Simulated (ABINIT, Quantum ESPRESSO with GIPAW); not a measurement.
# Shielding of ³³S in K₂S from the orbital moment induced by a nuclear dipole

The position of a ³³S line in a solid sulfide is set by the magnetic shielding σ: the electrons respond to the applied field, and the nucleus feels the sum of the two fields. The direct calculation applies the field and finds the induced currents. The converse calculation applies no field. It places a magnetic dipole on the nucleus and finds the orbital moment of the electrons. We show that both give the same tensor, and then work out the converse value for K₂S.

## One energy, two derivatives

Let **m** be the nuclear moment and **B** the uniform external field. The part of the energy bilinear in both is

E = −**m**·(1 − σ)·**B**

Differentiation with respect to **m** gives the field at the nucleus:

−∂E/∂**m** = **B** − σ**B**, so **B**_ind = −σ**B**

Differentiation with respect to **B** gives the total moment:

−∂E/∂**B** = **m** − σᵀ**m**, so **M**_orb = −σᵀ**m**

The mixed second derivatives of E do not depend on the order of differentiation, so the two σ are identical.

The electronic Hamiltonian shows what is inside σ. For a finite system with the nucleus at the origin, the kinetic energy is (**p** + e**A**)²/2mₑ, where

**A** = ½**B**×**r** + (μ₀/4π) **m**×**r**/r³

Expanding the square gives three terms that matter:

H_B = (e/2mₑ) **B**·**L**

H_m = (μ₀e/4πmₑ) **m**·**L**/r³

H_Bm = (μ₀e²/8πmₑ) [(**m**·**B**)r² − (**m**·**r**)(**B**·**r**)]/r³

To second order, with sums over electrons understood,

**m**·σ·**B** = ⟨0|H_Bm|0⟩ + Σₙ [⟨0|H_B|n⟩⟨n|H_m|0⟩ + ⟨0|H_m|n⟩⟨n|H_B|0⟩]/(E₀ − Eₙ)

The direct method perturbs the state with H_B and evaluates H_m; the converse method exchanges the two. The sum is the same.

For a spherical closed shell **L**|0⟩ = 0, and only the first term survives. The angular average of (r² − z²)/r³ is 2/(3r), which gives the Lamb term:

σ_core = (μ₀e²/12πmₑ) Σ ∫ |ψ(**r**)|²/r d³r

## The orbital moment of a crystal

In an infinite crystal ½**B**×**r** grows without limit, and **L** has no usable expectation value in Bloch states. We therefore separate the field into a phase. Each operator is written as a lattice-periodic kernel times

exp[−(ie/ħ) ∫**A**_B·d**l**]

taken along the straight line between its two points. For a local potential the kernel of H is then the field-free one. The periodic vector potential of the nuclear dipoles stays in H.

In a product XY that runs from **r**₃ through **r**₂ to **r**₁, the phases leave the flux through a triangle:

exp{(ie/2ħ) **B**·[(**r**₁ − **r**₂)×(**r**₂ − **r**₃)]}

In k space a factor (**r**₁ − **r**₂) on the kernel of X becomes i∂X_k, with ∂ the gradient in **k**. To first order in **B**,

(XY)_k = X_kY_k − (ie/2ħ) **B**·(∂X_k×∂Y_k)

Let P be the projector on the occupied states, Q = 1 − P, and D = −(ie/2ħ) **B**·(∂P×∂P). The density matrix must remain idempotent, so its first-order change ρ₁ obeys

ρ₁ = Pρ₁ + ρ₁P + D

Hence Pρ₁P = −PDP and Qρ₁Q = QDQ. In the energy trace the triangle closes on itself and adds no phase. As H_k has no elements between occupied and empty states, only these two blocks contribute:

E₁/V = ∫ d³k/(2π)³ Tr[H_k(QDQ − PDP)]

Inserting P = Σₙ|uₙ⟩⟨uₙ| and taking −∂/∂**B** gives the moment per volume:

**M** = (e/2ħ) Im Σₙ ∫ d³k/(2π)³ ⟨∂uₙ|Q × (H_k + εₙ)Q|∂uₙ⟩

The sum includes both spins. The H_k part is the conduction–conduction term, and the εₙ part the valence–valence term. The trace of ρ₁ is proportional to the Chern numbers. These vanish in this insulator, so the electron number is kept and the zero of energy does not matter.

The moment per cell divided by −m is the shielding along the dipole. To first order the responses to dipoles in different cells simply add, so the primitive cell suffices if the k mesh is dense enough.

In the projector augmented-wave (PAW) method, smooth waves replace the true ones near the nuclei. The moment is then spread over further non-local and on-site terms. Only their sum has physical meaning, since the division depends on gauge and dataset.

## The sulfur site in K₂S

In the Fm-3m structure sulfur sits at the centre of a cube of eight potassium atoms. Cubic symmetry makes σ a single number, so one dipole direction is enough. A general site needs three for each nucleus, whereas the direct method obtains all nuclei from three field directions. The starting structure for one or more of the runs came from the Crystallography Open Database.

| quantity | symbol | value | unit | origin |
| --- | --- | --- | --- | --- |
| Berry-phase term, conduction-conduction part, as shielding along the dipole | t_1 | 304.64 | ppm | computed [1] |
| Berry-phase term, first valence-valence part, as shielding along the dipole | t_2 | 96.254 | ppm | computed [1] |
| second valence-valence part, as shielding along the dipole | t_3 | −2.613 | ppm | computed [1] |
| non-local term, as shielding along the dipole | t_4 | −929.23 | ppm | computed [1] |
| on-site angular momentum term, as shielding along the dipole | t_5 | 141.84 | ppm | computed [1] |
| on-site diamagnetic term, as shielding along the dipole | t_6 | −10.182 | ppm | computed [1] |
| core (Lamb) term, as shielding along the dipole | t_7 | 979.79 | ppm | computed [1] |
| g factor of ³³S | g_N | 0.42921 | – | tabulated nuclear g factor |
| magnetic field | B_0 | 14.1 | T | chosen condition |

[1] Computed: ABINIT, PBE, k mesh 3×3×3 with four shifts, PAW, orbital magnetisation with a nuclear dipole, non-relativistic dipole terms.

Constants: h = 6.6261×10⁻³⁴ J s; μ_N = 5.0508×10⁻²⁷ J/T.

The Berry-phase and non-local terms add to

σ_it = t₁ + t₂ + t₃ + t₄ = 304.64 + 96.254 − 2.613 − 929.23 = −530.9 ppm

The on-site valence terms give

σ_on = t₅ + t₆ = 141.84 − 10.182 = 131.7 ppm

The valence shielding is

σ_val = σ_it + σ_on = −530.9 + 131.7 = −399.2 ppm

With the core term,

σ = σ_val + t₇ = −399.2 + 979.79 = 580.59 ppm

The partial sums were rounded before being carried on; adding the printed terms directly gives a total lower by about 0.1 ppm, which does not matter here.

The negative valence part is informative. A free, spherical S²⁻ ion would have only the positive Lamb-type term. The crystal surroundings must therefore break the spherical symmetry enough for the field to mix empty states into the occupied ones, even in this largely ionic salt.

In the chosen field the induced field at the nucleus is

B_ind = −σB₀ = −580.59×10⁻⁶ × 14.1 T = −8.19 mT

The bare nucleus would resonate at

g_N μ_N B₀/h = 0.42921 × 5.0508×10⁻²⁷ J/T × 14.1 T / (6.6261×10⁻³⁴ J s) = 4.613×10⁷ Hz

and shielding lowers this by

Δν = 4.613×10⁷ Hz × 580.59×10⁻⁶ = 26.8 kHz

The numerical cancellation can be gauged by

R = |t₄/σ_val| = 929.23/399.2 = 2.3

so a relative error in t₄ alone appears more than doubled in the valence sum.

## Against direct linear response

| quantity | model | reference value | unit | model less reference |
| --- | --- | --- | --- | --- |
| total shielding along the dipole | 580.59 | 574.43 (a) | ppm | +6.2 (+1.1 %) |
| core term | 979.79 | 979.79 (b) | ppm | 0 (+0.0 %) |
| valence shielding | −399.2 | −405.4 (c) | ppm | +6.2 |

(a) Full calculation: Quantum ESPRESSO with GIPAW, PBE, k mesh 6×6×6, GIPAW linear response, without the macroscopic shape term, scalar-relativistic, positions as given in the measured cell.

(b) Full calculation: Quantum ESPRESSO with GIPAW, PBE, k mesh 6×6×6, GIPAW linear response, without the macroscopic shape term, scalar-relativistic, positions as given in the measured cell, core part.

(c) Full calculation: Quantum ESPRESSO with GIPAW, PBE, k mesh 6×6×6, GIPAW linear response, without the macroscopic shape term, scalar-relativistic, positions as given in the measured cell, total less core part.

The reference is a calculation with the same functional, not a measurement. Both values omit the uniform, shape-dependent part of the induced field. The core terms are equal and drop out of the difference, so the real test is the valence part. There the converse value is less negative by 6.2 ppm, or 1.5 % of the reference.

The derivation allows no difference between the methods, so the miss must come from how the two runs were carried out. A change of 0.7 % in t₄ would remove it. The operator **L**/r³ weights the region close to the nucleus, which makes the different partial waves of the two datasets a likely cause; this is conjecture, and its sign is not known beforehand. The coarser k mesh and the lower plane-wave cutoff of the converse run may also contribute. Relaxed atomic positions cannot, because symmetry fixes every atom in the cell.

The agreement supports the converse value as a PBE result to within several ppm, but it does not test PBE. That functional usually places empty states too low. The energy denominators then tend to be too small and the valence part too negative, so both calculations probably err towards too little shielding; neither run tests this. An error of ten per cent in the valence part would amount to roughly 40 ppm, far more than separates the two methods.

Measured cost of this study's runs, whether or not they are used above (PBE, K2S, 3 atoms), on shared hosts:

| program | run | k-mesh | cutoff | hardware | wall time |
| --- | --- | --- | --- | --- | --- |
| Quantum ESPRESSO's pw.x | SCF | 6×6×6 | 55 Ry | 8 MPI ranks of Arm Neoverse N1 | 15 s |
| Quantum ESPRESSO's gipaw.x | NMR shieldings | 6×6×6 | 55 Ry | 8 MPI ranks of Arm Neoverse N1 | 1.7 min |

Each time is that of one step. Some steps read the files of earlier runs, which need not all be listed here.

[This study's Quantum ESPRESSO runs used a patched development version (8.0dev).]
